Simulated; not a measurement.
# LiMnO2: which magnetic order is lowest

Does LiMnO2 prefer parallel or opposed moments?

Program: an electronic-structure code. Level of theory: PBEsol; plane-wave spin-polarised DFT, collinear, default PAW files, self-consistent single point. Results are calculated unless marked as measured.

Most raw output is cut from this account.

In doubt: warnings of the run leave room for a lower electronic state (steps 4, 6), so energies may not be the lowest and differences between runs may mislead.

**1. The starting structure**

It takes space group P1 (No. 1, triclinic). The conventional cell has a = 2.816 Å, b = 3.111 Å, c = 5.066 Å, α = 93.25°, β = 90.09°, γ = 116.64°. Nearest to Li lie 4 O at 1.86 to 2.05 Å. Mn has 5 O at 1.89 to 2.19 Å nearest. O has 2 Mn at 1.95 Å and 3 Li at 2.00 to 2.05 Å nearest. Nearest to O lie 1 Li at 1.86 Å and 3 Mn at 1.89 to 2.19 Å. Farther neighbours and most contacts between anions are not listed.

**2. Order 1, typed as ferro ++**

The first start has every moment pointing the same way.

input.yaml reads:

```yaml
crystal:
  lattice:
    - [3.1227111653, 0.0, 0.0]
    - [0.5607917636, 5.0149315831, 0.0]
    - [0.2940161277, 0.1408927331, 5.0551747747]
  atoms:
    - { symbol: Li, position: [0.48738756, 0.16280374, 0.58390454] }
    - { symbol: Li, position: [0.98736572, 0.66280986, 0.58390622] }
    - { symbol: Mn, position: [0.52438948, 0.50738643, 0.0240855], spin: 4.5 }
    - { symbol: Mn, position: [0.02439315, 0.00739396, 0.02409035], spin: 4.5 }
    - { symbol: O, position: [0.95208254, 0.31658539, 0.78349191] }
    - { symbol: O, position: [0.45207635, 0.81658997, 0.78349125] }
    - { symbol: O, position: [0.53619772, 0.17986435, 0.21712689] }
    - { symbol: O, position: [0.03621247, 0.67986429, 0.21710535] }
magnetization:
  spin_polarized: true
kpoints:
  mp_grid: { grid: [10, 6, 6] }
hamiltonian:
  xc: pbesol
scf:
  occupations: { method: fermi_dirac, width: 0.02 }
checkpoint:
  write: ground.run
  compress: false
  write_wavefunctions: false
  write_every: 100000
output:
  write_density: true
  write_potential: true
  elf: true
  volumetric_format: npy
```

Command:

```sh
dft run input.yaml --threads 4 --pin off --max-ram 8192MiB --backend cpu --events-out ev --progress --plain --runs-dir out
```

The job ended after 65 s (4 threads of Arm Neoverse V2, shared host; peak memory 1.4 GiB).

Site moment by atom:

| atom | site moment (μB) |
| --- | --- |
| Li1 | 0.00 |
| Li2 | 0.00 |
| Mn3 | 3.00 |
| Mn4 | -3.00 |
| O5 | 0.05 |
| O6 | -0.05 |
| O7 | -0.05 |
| O8 | 0.05 |

The run ends antiferromagnetic, with moments up to 3.00 μB; some typed moments turned over.

Spin density in the bc plane at fractional x = 0.487, with atoms of Li and Mn and O within 0.2 Å of it.

Ten even steps from '0' (-0.2 e/Å³) to '9' (5.9 e/Å³), each cell a mean:
```
00000024100000
00000001000000
00000000000000
00000000000000
00000000000000
00000000000000
00000000000000
00000000000000
00000000000000
00000000000000
00000000000000
00000001000000
00000035200000
00000159410000
```
Columns run along b (5.0 Å), rows up along c (5.1 Å). Atoms in or near the plane, at fractional coordinates: Li at (0.16, 0.58), Mn at (0.51, 0.02), O at (0.82, 0.78), O at (0.18, 0.22).

Valence density in the bc plane at fractional x = 0.487, with atoms of Li and Mn and O within 0.2 Å of it. It is the smooth field of the valence electrons, not physical close to the nuclei.

Ten steps, logarithmic in the rise over the least value, from '0' (0 e/Å³) to '9' (23 e/Å³), each cell a mean:
```
10001378632321
10000134334553
10000011136764
10100000135663
13530000013442
15751000001111
03540000000000
01110000000000
12331000000000
24653100000000
25764211100000
25664345310000
13443478731000
11112589841111
```
Columns run along b (5.0 Å), rows up along c (5.1 Å). Atoms in or near the plane, at fractional coordinates: Li at (0.16, 0.58), Mn at (0.51, 0.02), O at (0.82, 0.78), O at (0.18, 0.22).

ELF in the bc plane at fractional x = 0.487, with atoms of Li and Mn and O within 0.2 Å of it. It is the smooth field of the valence electrons, not physical close to the nuclei.

Ten even steps from '0' (0.12 × 1e-1) to '9' (9.78 × 1e-1), each cell a mean:
```
10000257424663
30000123147777
40000111267468
40000000277678
13630000268887
07981000035663
03740000001220
01111000000000
47776300000000
68887410000001
68567411100001
57677234210001
36774267520000
12331378731211
```
Columns run along b (5.0 Å), rows up along c (5.1 Å). Atoms in or near the plane, at fractional coordinates: Li at (0.16, 0.58), Mn at (0.51, 0.02), O at (0.82, 0.78), O at (0.18, 0.22).

**3. Start 2: antiferro +−**

Opposed moments come next; the k mesh has the same density, so that energies compare.

input.yaml, as its differences from that of step 2:

```diff
@@ -9,3 +9,3 @@
     - { symbol: Mn, position: [0.52438948, 0.50738643, 0.0240855], spin: 4.5 }
-    - { symbol: Mn, position: [0.02439315, 0.00739396, 0.02409035], spin: 4.5 }
+    - { symbol: Mn, position: [0.02439315, 0.00739396, 0.02409035], spin: -4.5 }
     - { symbol: O, position: [0.95208254, 0.31658539, 0.78349191] }
@@ -27,6 +27 @@
   write_every: 100000
-output:
-  write_density: true
-  write_potential: true
-  elf: true
-  volumetric_format: npy
```

Elapsed: 32 s, on 4 threads; peak memory 1.1 GiB; 2.1 min of CPU time.

Site moment by atom:

```
atom  site moment (μB)
 Li1              0.00
 Li2              0.00
 Mn3              3.00
 Mn4             -3.00
  O5              0.05
  O6             -0.05
  O7             -0.05
  O8              0.05
```

The run ends antiferromagnetic, with moments up to 3.00 μB.

**4. Start 3: antiferro q=(1/2,0,1/2) +−+−**

Wavevectors q are in fractions of the reciprocal vectors of the first cell as typed.

This order needs a doubled cell of 16 atoms.

input.yaml reads:

```yaml
crystal:
  lattice:
    - [6.2454223306, 0.0, 0.0]
    - [0.5607917636, 5.0149315831, 0.0]
    - [3.416727293, 0.1408927331, 5.0551747747]
  atoms:
    - { symbol: Li, position: [0.95174151, 0.16280374, 0.58390454] }
    - { symbol: Li, position: [0.45174151, 0.16280374, 0.58390454] }
    - { symbol: Li, position: [0.20172975, 0.66280986, 0.58390622] }
    - { symbol: Li, position: [0.70172975, 0.66280986, 0.58390622] }
    - { symbol: Mn, position: [0.25015199, 0.50738643, 0.0240855], spin: 4.5 }
    - { symbol: Mn, position: [0.75015199, 0.50738643, 0.0240855], spin: -4.5 }
    - { symbol: Mn, position: [0.0001514, 0.00739396, 0.02409035], spin: 4.5 }
    - { symbol: Mn, position: [0.5001514, 0.00739396, 0.02409035], spin: -4.5 }
    - { symbol: O, position: [0.084295315, 0.31658539, 0.78349191] }
    - { symbol: O, position: [0.584295315, 0.31658539, 0.78349191] }
    - { symbol: O, position: [0.83429255, 0.81658997, 0.78349125] }
    - { symbol: O, position: [0.33429255, 0.81658997, 0.78349125] }
    - { symbol: O, position: [0.159535415, 0.17986435, 0.21712689] }
    - { symbol: O, position: [0.659535415, 0.17986435, 0.21712689] }
    - { symbol: O, position: [0.90955356, 0.67986429, 0.21710535] }
    - { symbol: O, position: [0.40955356, 0.67986429, 0.21710535] }
magnetization:
  spin_polarized: true
kpoints:
  mp_grid: { grid: [6, 6, 6] }
hamiltonian:
  xc: pbesol
scf:
  occupations: { method: fermi_dirac, width: 0.02 }
checkpoint:
  write: ground.run
  compress: false
  write_wavefunctions: false
  write_every: 100000
```

The job ended after 90 s (4 threads; peak memory 2.2 GiB).

Site moment by atom:

```
atom  site moment (μB)
 Li1              0.00
 Li2              0.00
 Li3              0.00
 Li4              0.00
 Mn5              3.02
 Mn6             -3.02
 Mn7              3.01
 Mn8             -3.01
  O9              0.04
 O10             -0.04
 O11             -0.02
 O12              0.02
 O13              0.06
 O14             -0.06
 O15              0.00
 O16              0.00
```

The run ends antiferromagnetic, with moments up to 3.02 μB, 8.04 meV an atom above the first run in free energy.

**5. Start 4: antiferro q=(1/2,1/2,0) +−+−**

The density is converged from the given moments; the state reached depends on that start.

This order needs a doubled cell of 16 atoms.

This run holds the same structure in another cell (b 5.046 → 6.222 Å, c 6.103 → 5.066 Å, α 85.1 → 86.7°, β 56.0 → 86.7°, γ 83.6 → 53.7°).

input.yaml reads:

```yaml
crystal:
  lattice:
    - [6.2454223306, 0.0, 0.0]
    - [3.6835029289, 5.0149315831, 0.0]
    - [0.2940161277, 0.1408927331, 5.0551747747]
  atoms:
    - { symbol: Li, position: [0.16229191, 0.16280374, 0.58390454] }
    - { symbol: Li, position: [0.66229191, 0.16280374, 0.58390454] }
    - { symbol: Li, position: [0.16227793, 0.66280986, 0.58390622] }
    - { symbol: Li, position: [0.66227793, 0.66280986, 0.58390622] }
    - { symbol: Mn, position: [0.008501525, 0.50738643, 0.0240855], spin: 4.5 }
    - { symbol: Mn, position: [0.508501525, 0.50738643, 0.0240855], spin: -4.5 }
    - { symbol: Mn, position: [0.008499595, 0.00739396, 0.02409035], spin: 4.5 }
    - { symbol: Mn, position: [0.508499595, 0.00739396, 0.02409035], spin: -4.5 }
    - { symbol: O, position: [0.317748575, 0.31658539, 0.78349191] }
    - { symbol: O, position: [0.817748575, 0.31658539, 0.78349191] }
    - { symbol: O, position: [0.81774319, 0.81658997, 0.78349125] }
    - { symbol: O, position: [0.31774319, 0.81658997, 0.78349125] }
    - { symbol: O, position: [0.178166685, 0.17986435, 0.21712689] }
    - { symbol: O, position: [0.678166685, 0.17986435, 0.21712689] }
    - { symbol: O, position: [0.67817409, 0.67986429, 0.21710535] }
    - { symbol: O, position: [0.17817409, 0.67986429, 0.21710535] }
magnetization:
  spin_polarized: true
kpoints:
  mp_grid: { grid: [6, 6, 6] }
hamiltonian:
  xc: pbesol
scf:
  occupations: { method: fermi_dirac, width: 0.02 }
checkpoint:
  write: ground.run
  compress: false
  write_wavefunctions: false
  write_every: 100000
```

It took 89 s on 4 threads; peak memory 2.2 GiB; 5.9 min of CPU time.

The run ends antiferromagnetic, with moments up to 3.01 μB, 0.949 meV an atom above the first run in free energy.

**6. Run 5 (antiferro q=(0,1/2,1/2) +−+−)**

A self-consistent run from these starting moments shows which magnetic state they lead to.

The cell is doubled to 16 atoms to hold this order.

This run holds the same structure in another cell (a 6.245 → 3.123 Å, b 6.222 → 10.092 Å, c 5.066 → 7.271 Å, α 86.7 → 44.1°, β 86.7 → 83.2°, γ 53.7 → 83.6°).

input.yaml reads:

```yaml
crystal:
  lattice:
    - [3.1227111653, 0.0, 0.0]
    - [1.1215835272, 10.0298631662, 0.0]
    - [0.8548078913, 5.1558243162, 5.0551747747]
  atoms:
    - { symbol: Li, position: [0.48738756, 0.7894496, 0.58390454] }
    - { symbol: Li, position: [0.48738756, 0.2894496, 0.58390454] }
    - { symbol: Li, position: [0.98736572, 0.03945182, 0.58390622] }
    - { symbol: Li, position: [0.98736572, 0.53945182, 0.58390622] }
    - { symbol: Mn, position: [0.52438948, 0.241650465, 0.0240855], spin: 4.5 }
    - { symbol: Mn, position: [0.52438948, 0.741650465, 0.0240855], spin: -4.5 }
    - { symbol: Mn, position: [0.02439315, 0.991651805, 0.02409035], spin: 4.5 }
    - { symbol: Mn, position: [0.02439315, 0.491651805, 0.02409035], spin: -4.5 }
    - { symbol: O, position: [0.95208254, 0.76654674, 0.78349191] }
    - { symbol: O, position: [0.95208254, 0.26654674, 0.78349191] }
    - { symbol: O, position: [0.45207635, 0.01654936, 0.78349125] }
    - { symbol: O, position: [0.45207635, 0.51654936, 0.78349125] }
    - { symbol: O, position: [0.53619772, 0.98136873, 0.21712689] }
    - { symbol: O, position: [0.53619772, 0.48136873, 0.21712689] }
    - { symbol: O, position: [0.03621247, 0.23137947, 0.21710535] }
    - { symbol: O, position: [0.03621247, 0.73137947, 0.21710535] }
magnetization:
  spin_polarized: true
kpoints:
  mp_grid: { grid: [10, 3, 6] }
hamiltonian:
  xc: pbesol
scf:
  occupations: { method: fermi_dirac, width: 0.02 }
checkpoint:
  write: ground.run
  compress: false
  write_wavefunctions: false
  write_every: 100000
```

Elapsed: 50 s, on 4 threads; peak memory 1.6 GiB; 3.3 min of CPU time.

The run ends antiferromagnetic, with moments up to 3.06 μB, 16.4 meV an atom above the first run in free energy.

**7. Ranking**

Lowest of the starts tried; no proof of the ground state; «order kept» is no where a typed moment turned over or fell under 0.15 μB. Ranking, by row:

| typed order | final state | order kept | energy over the lowest (meV an atom) | energy (meV a magnetic atom) | largest moment (μB) | net moment (μB a cell) | atoms |
| --- | --- | --- | --- | --- | --- | --- | --- |
| antiferro +- | antiferromagnetic | yes | 0 | 0 | 3.003 | 0 | 8 |
| ferro ++ | antiferromagnetic | no | 0 | 0 | 3.003 | 0 | 8 |
| antiferro q=(1/2,1/2,0) +-+- | antiferromagnetic | yes | 0.949 | 3.795 | 3.005 | 0 | 16 |
| antiferro q=(1/2,0,1/2) +-+- | antiferromagnetic | yes | 8.037 | 32.15 | 3.022 | 0 | 16 |
| antiferro q=(0,1/2,1/2) +-+- | antiferromagnetic | yes | 16.41 | 65.64 | 3.055 | 0 | 16 |

**8. Do the couplings give these energies?**

Couplings from a run on the lowest state (constrained moments), the nearest shells, then any above a tenth of the largest J:

| pair | distance (Å) | mean J (meV) | range within the shell (meV) |
| --- | --- | --- | --- |
| Mn–Mn | 2.82 | -22.4 | 0 |
| Mn–Mn | 3.11 | -8.63 | 0 |
| Mn–Mn | 3.12 | -7.42 | 0 |
| Mn–Mn | 5.05 | 0.113 | 0 |
| Mn–Mn | 5.07 | 0.0686 | 0.21 |
| Mn–Mn | 5.56 | -0.292 | 0 |
| Mn–Mn | 5.63 | 0.0356 | 0 |
| Mn–Mn | 5.79 | -0.00893 | 0.014 |

With E = −Σ J e·e over ordered pairs, summed pair by pair out to 11.87 Å, the orders cost (meV a magnetic atom):

```csv
typed order,self-consistent,from the couplings
antiferro +-,0.0,0.0
"antiferro q=(1/2,1/2,0) +-+-",3.8,4.6
"antiferro q=(1/2,0,1/2) +-+-",32.1,33.0
"antiferro q=(0,1/2,1/2) +-+-",65.6,63.1
```

**9. Outcome**

```
lowest state found                : antiferromagnetic (typed antiferro +−)
largest site moment in that state : 3.00 μB
net moment a cell in that state   : 0 μB
next state                        : antiferromagnetic, 3.79 meV a magnetic atom higher
```

What this shows: Of the runs that finished, the antiferromagnetic state from the start «antiferro +−» lies lowest, with moments up to 3.00 μB, 3.8 meV a magnetic atom below the next, another antiferromagnetic state. 1 of 5 starts lost or turned typed moments, so their energies belong to the state reached, not the one typed. The moments on Mn change by no more than 2 % between the orders, so they keep their size. The couplings rank the orders as the self-consistent runs do; the largest miss is 2.59 meV, on an order at 65.6 meV.

**Limits.** The k meshes of the cells are not all equivalent, which blurs small differences. Only 4 distinct end states were reached, which is no proof of the ground state: further patterns and wavevectors are not in the ranking. The cell is a computed entry of a database, at its computed volume; whether it is the phase that this substance takes at low temperature was not checked, so the results belong to this structure alone.

[Logs and program files are shortened in this print: banners, set-up blocks, solver, clock and traceback lines can be left out without a mark of their own.]

[Logs are printed without paths, hosts, clocks, repeated set-up lines and the standing remarks that a program may print on its own settings, such as how far it seeks lower states.]

[Hosts, paths, dates, database ids (printed as entryN), source tags and the programs' standing remarks are cut or masked in the printed files.]

[Where a cell is said to come from a database of computed structures, the database is the Materials Project.]
